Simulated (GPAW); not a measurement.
# Second-order optical response of GaN

Wanted: χ(2) of GaN below and across the gap.

Main program and level: GPAW 26.7.0; DFT, PBE, plane-wave PAW (GPAW data sets), scalar-relativistic, independent-particle second-harmonic generation.

This is a report of a sequence of runs, with most program output left out.

## 1. Set-up

It takes space group F-43m (No. 216, cubic). The conventional cell has a = 4.507 Å, b = 4.507 Å, c = 4.507 Å, α = 90.00°, β = 90.00°, γ = 90.00°. Nearest to Ga lie 4 N at 1.95 Å. Nearest to N lie 4 Ga at 1.95 Å. Farther neighbours and most contacts between anions are not listed.

## 2. Ground state

The self-consistent density comes first; it also tells whether there is a gap, which decides the occupations and the need for a Drude term.

This step: DFT, PBE, plane-wave PAW (GPAW data sets), scalar-relativistic, ground state (GPAW 26.7.0).

File gs.py:

```python
from ase import Atoms
from ase.dft.bandgap import bandgap
from gpaw import GPAW, PW, FermiDirac

atoms = Atoms(['Ga', 'N'],
              cell=[[0.000000000000, 2.253500607500, 2.253500607500],
                    [2.253500607500, 0.000000000000, 2.253500607500],
                    [2.253500607500, 2.253500607500, 0.000000000000]],
              scaled_positions=[[0.000000000000, 0.000000000000, 0.000000000000],
                                [0.250000000000, 0.250000000000, 0.250000000000]],
              pbc=[True, True, True])
atoms.calc = GPAW(mode=PW(500), xc='PBE', kpts={'size': (9, 9, 9), 'gamma': True},
                  occupations=FermiDirac(0.05), maxiter=150, txt='gs.txt')
print('energy (eV)', atoms.get_potential_energy())
print('Fermi level (eV)', atoms.calc.get_fermi_level())
print('valence electrons', atoms.calc.get_number_of_electrons())
print('gap (eV)', bandgap(atoms.calc, output=None)[0])
print('direct gap (eV)', bandgap(atoms.calc, direct=True, output=None)[0])
atoms.calc.write('gs.gpw')
```

Command:

```
OMP_NUM_THREADS=1 python gs.py
```

The job ended after 4.1 s (1 thread of Arm Neoverse V2, shared host; peak memory 0.12 GiB).

Read-outs, printed or worked out from the files:

- energy: -11.49 eV
- Fermi energy: 7.333 eV
- gap on the k-mesh: 1.709 eV
- direct gap on the mesh: 1.709 eV
- electrons: 8

There is a gap, 1.71 eV on this mesh (points off the mesh can give less).

## 3. Momentum matrix elements

Second-order sums need momentum matrix elements between all pairs of bands on a mesh that isn't folded by the point group.

This step: DFT, PBE, plane-wave PAW (GPAW data sets), scalar-relativistic, bands at fixed density, momentum matrix elements (GPAW 26.7.0).

File nlo.py:

```python
from ase.dft.bandgap import bandgap
from gpaw import GPAW, FermiDirac
from gpaw.nlopt.matrixel import make_nlodata

calc = GPAW('gs.gpw').fixed_density(kpts={'size': (12, 12, 12), 'gamma': False}, nbands=22, convergence={'bands': 16},
                                    occupations=FermiDirac(0.001), symmetry={'point_group': False, 'time_reversal': True}, txt='nlo.txt')
print('gap (eV)', bandgap(calc, output=None)[0])
print('direct gap (eV)', bandgap(calc, direct=True, output=None)[0])
print('top band over the Fermi level (eV)', min(calc.get_eigenvalues(kpt=k)[15] for k in range(len(calc.get_ibz_k_points()))) - calc.get_fermi_level())
calc.write('nlo.gpw', mode='all')
make_nlodata('nlo.gpw', ni=0, nf=16).write('mml.npz')
```

Command:

```
OMP_NUM_THREADS=1 python nlo.py
```

The job ended after 2.3 min (1 thread; peak memory 0.48 GiB).

Numbers from this step:

| Quantity | Value |
| --- | --- |
| direct gap on the mesh | 1.967 eV |

## 4. Second-harmonic generation

The second-order response, which needs sums over three bands.

This step: DFT, PBE, plane-wave PAW (GPAW data sets), scalar-relativistic, independent-particle second-harmonic generation (GPAW 26.7.0).

File shg.py:

```python
import numpy as np
from gpaw.mpi import world
from gpaw.nlopt.basic import NLOData
from gpaw.nlopt.shg import get_shg

nlodata = NLOData.load('mml.npz', comm=world)
w = np.linspace(0.05, 6, 121)
for pol in ['xyz']:
    x = get_shg(nlodata, freqs=w, eta=0.05, pol=pol, eshift=0, gauge='lg', out_name=f'shg_{pol}.npy')
    np.savetxt(f'shg_{pol}.txt', np.c_[w, x[1].real * 1e12, x[1].imag * 1e12], fmt='%.5g', header='eV, Re and Im chi(2) in pm/V')
```

Command:

```
OMP_NUM_THREADS=1 python shg.py
```

Elapsed: 14 s, on 1 thread; peak memory 0.1 GiB.

This step gave:

```
largest chi(2) component at low energy : 23.09 pm/V
largest chi(2) at a resonance          : 412.1 pm/V
```

|χ(2)(−2ω;ω,ω)|, xyz against pump photon energy:

```csv
pump photon energy (eV),"|χ(2)(−2ω;ω,ω)|, xyz (pm/V)"
0.25,23.6
0.50,25.7
0.75,31.5
1.00,40.9
1.25,36.3
1.50,19.6
1.75,19.4
2.00,22.4
2.25,25.1
2.50,27.0
2.75,43.7
3.00,53.5
3.25,68.1
3.50,67.6
3.75,62.6
4.00,55.4
4.25,81.6
4.50,277
4.75,219
5.00,201
5.25,242
5.50,100
5.75,107
6.00,54.5
```

## 5. Results

- largest chi(2) component at low energy (second-harmonic generation, xyz): 23.1 pm/V

The largest component at low energy is 23.1 pm/V; the highest resonance of the components run reaches 412 pm/V on the program's fine grid, a height that hangs on mesh and broadening. Heights and fine structure depend on the k-mesh and the broadening typed. These are independent-particle sums without local fields or excitons, and a gap that is too small makes χ(2) too large. Second-order sums converge slowly in k, and this mesh is coarse, so single components can be off by a large factor. Besides steps told in other documents, this task had 1 run with a known fault of program or setting; those not told in a step above aren't shown.

[Machine, clock and banner lines and Python warnings are left out of the logs.]

[Logs are printed without paths, hosts, clocks, repeated set-up lines and the standing remarks that a program may print on its own settings, such as how far it seeks lower states.]

[Hosts, paths, dates, database ids (printed as entryN), source tags and the programs' standing remarks are cut or masked in the printed files.]
